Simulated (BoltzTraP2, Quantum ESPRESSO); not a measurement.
# Band extrema and thermoelectric coefficients of AlP, part 3 of 4

Wanted: the gap, valleys, effective masses and constant-relaxation-time transport of AlP.

Quantum ESPRESSO 7.5; DFT LDA, scalar-relativistic, plane waves, GBRV ultrasoft pseudopotentials.

So far, gap on the ground-state mesh (eV): step 2 (a first look on a coarse mesh) 1.43; step 3 (ground state) 1.43.

The database entry behind the starting cell differs from later determinations by our own check (0.1 to 0.3 % short, probably kX units), so it need not match the best structure at ambient conditions.

## Step 5: Bands along a path

Eigenvalues along a path through the zone show the dispersion between the points of the mesh.

A path through the symmetry points, for the eye.

bands.in

```
&control
  verbosity = 'high'
   calculation = 'bands'
   prefix = 'x'
   outdir = './tmp'
   pseudo_dir = './pseudo'
/
&system
  nbnd = 12
   ibrav = 0
   nat = 2
   ntyp = 2
   ecutwfc = 40.0
   ecutrho = 240.0
   occupations = 'fixed'
/
&electrons
  diago_full_acc = .true.
  diago_thr_init = 1.0d-9
   conv_thr = 1.0d-12
   mixing_beta = 0.7
   electron_maxstep = 100
/
ATOMIC_SPECIES
 Al     26.9815  Al.upf
 P      30.9738  P.upf
CELL_PARAMETERS angstrom
     0.000000000    2.725500000    2.725500000
     2.725500000    0.000000000    2.725500000
     2.725500000    2.725500000    0.000000000
ATOMIC_POSITIONS crystal
 Al     0.000000000   0.000000000   0.000000000
 P      0.250000000   0.250000000   0.250000000
K_POINTS crystal
 50
   0.000000000  0.000000000  0.000000000 1
  -0.062500000 -0.062500000  0.000000000 1
  -0.125000000 -0.125000000  0.000000000 1
  -0.187500000 -0.187500000  0.000000000 1
  -0.250000000 -0.250000000  0.000000000 1
  -0.312500000 -0.312500000  0.000000000 1
  -0.375000000 -0.375000000  0.000000000 1
  -0.437500000 -0.437500000  0.000000000 1
      [... 42 more points cut here ...]
```

Started as:

```
> OMP_NUM_THREADS=1 mpirun -n 4 pw.x -nk 4 -in bands.in > bands.out
```

Log:

```text
[banner, memory and clock lines left out]
Program PWSCF v.7.5

     Atomic positions and unit cell read from directory:
     ./tmp/x.save/

     Message from routine setup:
     using ibrav=0 with symmetry is DISCOURAGED, use correct ibrav instead

     G-vector sticks info

     bravais-lattice index     =            0
     lattice parameter (alat)  =       7.2838  a.u.
     unit-cell volume          =     273.2531 (a.u.)^3
     number of atoms/cell      =            2
     number of atomic types    =            2
     number of electrons       =         8.00
     number of Kohn-Sham states=           12
     kinetic-energy cutoff     =      40.0000  Ry
     charge density cutoff     =     240.0000  Ry
     Exchange-correlation=  SLA  PZ   NOGX NOGC
                           (   1   1   0   0   0   0   0)

     celldm(1)=   7.283834  celldm(2)=   0.000000  celldm(3)=   0.000000
     celldm(4)=   0.000000  celldm(5)=   0.000000  celldm(6)=   0.000000

     crystal axes: (cart. coord. in units of alat)
               a(1) = (   0.000000   0.707107   0.707107 )
               a(2) = (   0.707107   0.000000   0.707107 )
               a(3) = (   0.707107   0.707107   0.000000 )

     reciprocal axes: (cart. coord. in units 2 pi/alat)
               b(1) = ( -0.707107  0.707107  0.707107 )
               b(2) = (  0.707107 -0.707107  0.707107 )
               b(3) = (  0.707107  0.707107 -0.707107 )

     PseudoPot. # 1 for Al read from file:
     ./pseudo/Al.upf
     Pseudo is Ultrasoft + core correction, Zval =  3.0
     Using radial grid of  893 points,  3 beta functions with:
                l(1) =   0
                l(2) =   1
                l(3) =   2
     Q(r) pseudized with  8 coefficients,  rinner =    0.900   0.900   0.900
                                                       0.900   0.900

     PseudoPot. # 2 for P  read from file:
     ./pseudo/P.upf
     Pseudo is Ultrasoft + core correction, Zval =  5.0
     Using radial grid of  903 points,  6 beta functions with:
                l(1) =   0
                l(2) =   0
                l(3) =   1
                l(4) =   1
                l(5) =   2
                l(6) =   2
     Q(r) pseudized with  8 coefficients,  rinner =    1.300   1.300   1.300
                                                       1.300   1.300

     atomic species   valence    mass     pseudopotential
     Al                3.00    26.98150     Al( 1.00)
     P                 5.00    30.97380     P ( 1.00)

     24 Sym. Ops. (no inversion) found

   Cartesian axes

     site n.     atom                  positions (alat units)
         1        Al     tau(   1) = (   0.0000000   0.0000000   0.0000000  )
         2        P      tau(   2) = (   0.3535534   0.3535534   0.3535534  )

   Crystallographic axes

     site n.     atom                  positions (cryst. coord.)
         1        Al     tau(   1) = (  0.0000000  0.0000000  0.0000000  )
         2        P      tau(   2) = (  0.2500000  0.2500000  0.2500000  )

     number of k points=    50
                       cart. coord. in units 2pi/alat
        k(    1) = (   0.0000000   0.0000000   0.0000000), wk =   0.0400000
        k(    2) = (   0.0000000   0.0000000  -0.0883883), wk =   0.0400000
        k(    3) = (   0.0000000   0.0000000  -0.1767767), wk =   0.0400000
        k(    4) = (  -0.0000000   0.0000000  -0.2651650), wk =   0.0400000
        k(    5) = (   0.0000000   0.0000000  -0.3535534), wk =   0.0400000
        k(    6) = (   0.0000000  -0.0000000  -0.4419417), wk =   0.0400000
        [...]

                       cryst. coord.
        k(    1) = (   0.0000000   0.0000000   0.0000000), wk =   0.0400000
        k(    2) = (  -0.0625000  -0.0625000   0.0000000), wk =   0.0400000
        k(    3) = (  -0.1250000  -0.1250000   0.0000000), wk =   0.0400000
        k(    4) = (  -0.1875000  -0.1875000   0.0000000), wk =   0.0400000
        k(    5) = (  -0.2500000  -0.2500000   0.0000000), wk =   0.0400000
        k(    6) = (  -0.3125000  -0.3125000   0.0000000), wk =   0.0400000
        [...]

     Dense  grid:    17153 G-vectors     FFT dimensions: (  36,  36,  36)

     Smooth grid:     9377 G-vectors     FFT dimensions: (  30,  30,  30)

     Dynamical RAM for                 wfc:       0.21 MB

     Dynamical RAM for     wfc (w. buffer):       0.21 MB

     Dynamical RAM for           str. fact:       0.52 MB

     Dynamical RAM for           local pot:       0.00 MB

     Dynamical RAM for          nlocal pot:       0.48 MB

     Dynamical RAM for                qrad:       2.49 MB

     Dynamical RAM for          rho,v,vnew:       1.85 MB

     Dynamical RAM for           G-vectors:       1.05 MB

     Dynamical RAM for          h,s,v(r/c):       0.03 MB

     Dynamical RAM for          <psi|beta>:       0.00 MB

     Dynamical RAM for                 psi:       0.43 MB

     Dynamical RAM for                hpsi:       0.43 MB

     Dynamical RAM for                spsi:       0.43 MB

     Dynamical RAM for      wfcinit/wfcrot:       0.43 MB

     Dynamical RAM for           addusdens:      12.43 MB

     The potential is recalculated from file :
     ./tmp/x.save/charge-density

     Starting wfcs are    8 randomized atomic wfcs +    4 random wfcs

     Band Structure Calculation
     Davidson diagonalization with overlap

     Computing kpt #:     1  of    13 on this pool

     Computing kpt #:     2  of    13 on this pool

     Computing kpt #:     3  of    13 on this pool

     Computing kpt #:     4  of    13 on this pool

     Computing kpt #:     5  of    13 on this pool

     Computing kpt #:     6  of    13 on this pool

     Computing kpt #:     7  of    13 on this pool

     Computing kpt #:     8  of    13 on this pool

     Computing kpt #:     9  of    13 on this pool

     Computing kpt #:    10  of    13 on this pool

     Computing kpt #:    11  of    13 on this pool

     Computing kpt #:    12  of    13 on this pool

     Computing kpt #:    13  of    13 on this pool

     ethr =  1.00E-09,  avg # of iterations = 58.3

     End of band structure calculation

          k = 0.0000 0.0000 0.0000 (  1211 PWs)   bands (ev):

    -6.6916   4.8770   4.8770   4.8770   7.9882   9.3297   9.3297   9.3297
    13.6773  13.6773  14.7844  16.9762

          k = 0.0000 0.0000-0.0884 (  1191 PWs)   bands (ev):

    -6.6328   4.5147   4.7368   4.7368   8.3696   9.1465   9.5474   9.5474
    13.1600  13.7510  15.0817  17.0960

          k = 0.0000 0.0000-0.1768 (  1179 PWs)   bands (ev):

    -6.4585   3.7340   4.3904   4.3904   8.6966   9.1121  10.1239  10.1239
    12.2317  13.9715  15.8803  17.4519

          k =-0.0000 0.0000-0.2652 (  1170 PWs)   bands (ev):

    -6.1750   2.8402   3.9669   3.9669   8.1453   9.4007  10.9248  10.9248
    11.9226  14.3379  16.9904  18.0245

     [... levels at further points cut ...]
          k = 0.0000 0.0000-0.7071 (  1162 PWs)   bands (ev):

    -4.3012  -0.5182   2.7267   2.7267   6.3113   7.1949  15.7585  15.7585
    16.6878  16.8540  16.8540  17.7010

     XML data file, pseudopotentials, collected wavefunctions
```

Run time: 4.6 s. Hardware: 4 MPI ranks of Arm Neoverse V2, shared host; peak memory 0.08 GiB; 18 s of CPU time.

Electronic bands along the path, in eV, zero at the Fermi or highest occupied level of the dense run; v1 is the highest filled band, c1 the lowest empty one:

```csv
point,v3,v2,v1,c1,c2,c3,c4
Γ,0.00,0.00,0.00,3.11,4.45,4.45,4.45
halfway,-2.94,-1.32,-1.32,2.72,3.96,6.98,6.98
X,-5.39,-2.15,-2.15,1.43,2.32,10.88,10.88
halfway,-5.31,-2.74,-2.05,1.81,3.07,9.84,10.14
U,-5.11,-3.50,-1.77,2.29,5.00,8.36,8.60
jump to K,-5.11,-3.50,-1.77,2.29,5.00,8.36,8.60
halfway,-3.49,-2.00,-0.43,4.17,5.13,5.40,6.06
Γ,0.00,0.00,0.00,3.11,4.45,4.45,4.45
halfway,-3.24,-0.46,-0.46,3.17,5.05,5.05,6.78
L,-5.63,-0.78,-0.78,2.65,4.72,4.72,8.08
halfway,-5.26,-2.66,-1.52,3.84,4.40,6.79,7.59
W,-5.00,-3.25,-2.89,4.23,5.83,6.01,6.25
halfway,-5.23,-2.71,-2.57,2.53,3.45,8.53,8.88
X,-5.39,-2.15,-2.15,1.43,2.32,10.88,10.88
```

The electronic bands as a text plot (rows in eV, shown from -5.6 to 4.5 only):

```
    4.2 |++++                   +++  +++            +++  ++
    3.8 |  ++ ++              ++   ++                ++++  +
    3.4 | +  +  ++      +   ++       +  ++++        +       ++
    3.0 |+             +              ++    ++++  ++          +
    2.6 |     ++  +++ +    +                    ++           + ++
    2.1 |       ++   +   ++                                   +
    1.7 |         +++ +++                                      ++
    1.3 |            +
    0.9 |
    0.5 |
    0.0 |**                        ********
   -0.4 | ***                   ***  *  *  **
   -0.8 |    *                **   **        ********
   -1.2 |  ** **            **   **      **          *
   -1.6 |       **        **       **               * *
   -2.1 |    *    ********      *          *         * *        *
   -2.5 |             *          **                   * **   ***
   -2.9 |     **       **     **                       *  ****
   -3.3 |                ** **  *           *           ****
   -3.7 |       **         *
   -4.2 |                     **             **
   -4.6 |         *         **
   -5.0 |          **    ***                   *       ******
   -5.4 |            ****                       *******      ****
         Γ           X  U|K            Γ         L        W     X
```

On this path the gap is indirect, 1.43 eV, with the valence top at Γ and the conduction bottom at X. The least direct gap is 3.11 eV.

## Step 6: Effective masses

Central differences along 13 directions give the curvature at each extremum. Two step lengths are used, which the caption names.

Edit bands.in of step 5 so:

```diff
@@ -34,11 +34,11 @@
 K_POINTS crystal
- 50
-   0.000000000  0.000000000  0.000000000 1
-  -0.062500000 -0.062500000  0.000000000 1
-  -0.125000000 -0.125000000  0.000000000 1
-  -0.187500000 -0.187500000  0.000000000 1
-  -0.250000000 -0.250000000  0.000000000 1
-  -0.312500000 -0.312500000  0.000000000 1
-  -0.375000000 -0.375000000  0.000000000 1
-  -0.437500000 -0.437500000  0.000000000 1
-      [... 42 more points cut here ...]
+ 106
+   0.000000000 -0.500000000 -0.500000000 1
+   0.000000000 -0.482648928 -0.482648928 1
+   0.017351072 -0.500000000 -0.482648928 1
+   0.017351072 -0.482648928 -0.500000000 1
+   0.012269061 -0.487730939 -0.475461879 1
+  -0.012269061 -0.487730939 -0.500000000 1
+   0.012269061 -0.475461879 -0.487730939 1
+  -0.012269061 -0.500000000 -0.487730939 1
+      [... 98 more points cut here ...]
```

Log:

```text
[banner, memory and clock lines left out]
Program PWSCF v.7.5

     Atomic positions and unit cell read from directory:
     ./tmp/x.save/

     Message from routine setup:
     using ibrav=0 with symmetry is DISCOURAGED, use correct ibrav instead

     G-vector sticks info

     bravais-lattice index     =            0
     lattice parameter (alat)  =       7.2838  a.u.
     unit-cell volume          =     273.2531 (a.u.)^3
     number of atoms/cell      =            2
     number of atomic types    =            2
     number of electrons       =         8.00
     number of Kohn-Sham states=           12
     kinetic-energy cutoff     =      40.0000  Ry
     charge density cutoff     =     240.0000  Ry
     Exchange-correlation=  SLA  PZ   NOGX NOGC
                           (   1   1   0   0   0   0   0)

     celldm(1)=   7.283834  celldm(2)=   0.000000  celldm(3)=   0.000000
     celldm(4)=   0.000000  celldm(5)=   0.000000  celldm(6)=   0.000000

     crystal axes: (cart. coord. in units of alat)
               a(1) = (   0.000000   0.707107   0.707107 )
               a(2) = (   0.707107   0.000000   0.707107 )
               a(3) = (   0.707107   0.707107   0.000000 )

     reciprocal axes: (cart. coord. in units 2 pi/alat)
               b(1) = ( -0.707107  0.707107  0.707107 )
               b(2) = (  0.707107 -0.707107  0.707107 )
               b(3) = (  0.707107  0.707107 -0.707107 )

     PseudoPot. # 1 for Al read from file:
     ./pseudo/Al.upf
     Pseudo is Ultrasoft + core correction, Zval =  3.0
     Using radial grid of  893 points,  3 beta functions with:
                l(1) =   0
                l(2) =   1
                l(3) =   2
     Q(r) pseudized with  8 coefficients,  rinner =    0.900   0.900   0.900
                                                       0.900   0.900

     PseudoPot. # 2 for P  read from file:
     ./pseudo/P.upf
     Pseudo is Ultrasoft + core correction, Zval =  5.0
     Using radial grid of  903 points,  6 beta functions with:
                l(1) =   0
                l(2) =   0
                l(3) =   1
                l(4) =   1
                l(5) =   2
                l(6) =   2
     Q(r) pseudized with  8 coefficients,  rinner =    1.300   1.300   1.300
                                                       1.300   1.300

     atomic species   valence    mass     pseudopotential
     Al                3.00    26.98150     Al( 1.00)
     P                 5.00    30.97380     P ( 1.00)

     24 Sym. Ops. (no inversion) found

   Cartesian axes

     site n.     atom                  positions (alat units)
         1        Al     tau(   1) = (   0.0000000   0.0000000   0.0000000  )
         2        P      tau(   2) = (   0.3535534   0.3535534   0.3535534  )

   Crystallographic axes

     site n.     atom                  positions (cryst. coord.)
         1        Al     tau(   1) = (  0.0000000  0.0000000  0.0000000  )
         2        P      tau(   2) = (  0.2500000  0.2500000  0.2500000  )

     number of k points=   106
                       cart. coord. in units 2pi/alat
        k(    1) = (  -0.7071068   0.0000000   0.0000000), wk =   0.0188679
        k(    2) = (  -0.6825687  -0.0000000   0.0000000), wk =   0.0188679
        k(    3) = (  -0.7071068   0.0245381  -0.0000000), wk =   0.0188679
        k(    4) = (  -0.7071068  -0.0000000   0.0245381), wk =   0.0188679
        k(    5) = (  -0.6897557   0.0173511   0.0000000), wk =   0.0188679
        k(    6) = (  -0.6897557  -0.0173511   0.0000000), wk =   0.0188679
        [...]

                       cryst. coord.
        k(    1) = (   0.0000000  -0.5000000  -0.5000000), wk =   0.0188679
        k(    2) = (   0.0000000  -0.4826489  -0.4826489), wk =   0.0188679
        k(    3) = (   0.0173511  -0.5000000  -0.4826489), wk =   0.0188679
        k(    4) = (   0.0173511  -0.4826489  -0.5000000), wk =   0.0188679
        k(    5) = (   0.0122691  -0.4877309  -0.4754619), wk =   0.0188679
        k(    6) = (  -0.0122691  -0.4877309  -0.5000000), wk =   0.0188679
        [...]

     Dense  grid:    17153 G-vectors     FFT dimensions: (  36,  36,  36)

     Smooth grid:     9377 G-vectors     FFT dimensions: (  30,  30,  30)

     Dynamical RAM for                 wfc:       0.21 MB

     Dynamical RAM for     wfc (w. buffer):       0.21 MB

     Dynamical RAM for           str. fact:       0.52 MB

     Dynamical RAM for           local pot:       0.00 MB

     Dynamical RAM for          nlocal pot:       0.48 MB

     Dynamical RAM for                qrad:       2.49 MB

     Dynamical RAM for          rho,v,vnew:       1.85 MB

     Dynamical RAM for           G-vectors:       1.05 MB

     Dynamical RAM for          h,s,v(r/c):       0.03 MB

     Dynamical RAM for          <psi|beta>:       0.00 MB

     Dynamical RAM for                 psi:       0.43 MB

     Dynamical RAM for                hpsi:       0.43 MB

     Dynamical RAM for                spsi:       0.43 MB

     Dynamical RAM for      wfcinit/wfcrot:       0.43 MB

     Dynamical RAM for           addusdens:      12.43 MB

     The potential is recalculated from file :
     ./tmp/x.save/charge-density

     Starting wfcs are    8 randomized atomic wfcs +    4 random wfcs

     Band Structure Calculation
     Davidson diagonalization with overlap

     Computing kpt #:     1  of    27 on this pool

     Computing kpt #:     2  of    27 on this pool

     Computing kpt #:     3  of    27 on this pool

     Computing kpt #:     4  of    27 on this pool

     Computing kpt #:     5  of    27 on this pool

     Computing kpt #:     6  of    27 on this pool

     Computing kpt #:     7  of    27 on this pool

     Computing kpt #:     8  of    27 on this pool

     Computing kpt #:     9  of    27 on this pool

     Computing kpt #:    10  of    27 on this pool

     Computing kpt #:    11  of    27 on this pool

     Computing kpt #:    12  of    27 on this pool

     Computing kpt #:    13  of    27 on this pool

     Computing kpt #:    14  of    27 on this pool

     Computing kpt #:    15  of    27 on this pool

     Computing kpt #:    16  of    27 on this pool

[...]
Computing kpt #:    20  of    27 on this pool

     Computing kpt #:    21  of    27 on this pool

     Computing kpt #:    22  of    27 on this pool

     Computing kpt #:    23  of    27 on this pool

     Computing kpt #:    24  of    27 on this pool

     Computing kpt #:    25  of    27 on this pool

     Computing kpt #:    26  of    27 on this pool

     Computing kpt #:    27  of    27 on this pool

     ethr =  1.00E-09,  avg # of iterations = 64.2

     End of band structure calculation

          k =-0.7071 0.0000 0.0000 (  1162 PWs)   bands (ev):

    -4.3012  -0.5182   2.7267   2.7267   6.3113   7.1949  15.7585  15.7585
    16.6878  16.8540  16.8540  17.7010

          k =-0.6826-0.0000 0.0000 (  1162 PWs)   bands (ev):

    -4.3149  -0.4996   2.7310   2.7310   6.3190   7.2024  15.6658  15.6658
    16.6461  16.9490  16.9490  17.6390

          k =-0.7071 0.0245-0.0000 (  1162 PWs)   bands (ev):

    -4.3006  -0.5146   2.7123   2.7150   6.3364   7.2202  15.6769  15.7446
    16.4303  16.8266  17.0868  17.7759

          k =-0.7071-0.0000 0.0245 (  1162 PWs)   bands (ev):

    -4.3006  -0.5146   2.7123   2.7150   6.3364   7.2202  15.6769  15.7446
    16.4303  16.8266  17.0868  17.7759

     [... levels at further points cut ...]
          k = 0.0106-0.0106-0.0106 (  1209 PWs)   bands (ev):

    -6.6890   4.8516   4.8745   4.8745   8.0068   9.3312   9.3346   9.3346
    13.6659  13.6659  14.7975  16.9623

     XML data file, pseudopotentials, collected wavefunctions
```

Wall time 7.8 s (4 MPI ranks); peak memory 0.08 GiB.

Numbers from this step:

```yaml
gap: 1.434 eV
least_direct_gap_at_the_extrema: 3.111 eV
```

Principal masses from central differences at 0.008 and 0.03 1/Å; none where several bands meet, where no mass tensor could be fitted or where the gap at the point is too small for a parabola; 0.04 and 0.08 1/Å away from Γ, where the plane-wave count jumps with k. Band extrema:

```csv
band,point,k1,k2,k3,valleys in the zone,degeneracy,E - E_VBM (eV),direct gap there (eV),m1 (m_e),m2 (m_e),m3 (m_e),DOS mass of one valley (m_e),conductivity mass (m_e),non-parabolicity (1/eV)
conduction,X,0,-0.5,-0.5,3,1,1.434,3.584,0.246,0.246,0.783,0.362,0.319,-
valence,Γ,0,0,0,1,3,0,3.111,-,-,-,-,-,-
```

Cartesian directions of the cell. Directional masses, by row:

```csv
band,point,branch from the edge,offset from the edge (eV),m along 100 (m_e),m along 010 (m_e),m along 001 (m_e),m along 110 (m_e),m along 101 (m_e),m along 011 (m_e),m along 111 (m_e)
conduction,X,1,0,0.795,0.243,0.243,0.372,0.372,0.249,0.32
valence,Γ,1,0,0.533,0.533,0.533,6.42,6.42,6.42,1.37
valence,Γ,2,0,0.533,0.533,0.533,0.533,0.533,0.533,1.37
valence,Γ,3,0,0.193,0.193,0.193,0.145,0.145,0.145,0.134
```

Band alignment, in eV, zero at the valence-band maximum:

```csv
,energy (eV)
conduction X,1.43
valence Γ,0.00
valence Γ,0.00
valence Γ,0.00
```

The refined gap is 1.434 eV, within a few meV of the value on the ground-state mesh. The valence top is threefold here, which spin–orbit coupling would split.

(Continued in part 4 of 4.)

[Launcher and loader lines and one remark on files are left out of these logs.]

[Logs are printed without paths, hosts, clocks, repeated set-up lines and the standing remarks that a program may print on its own settings, such as how far it seeks lower states.]

[Hosts, paths, dates, database ids (printed as entryN), source tags and the programs' standing remarks are cut or masked in the printed files.]
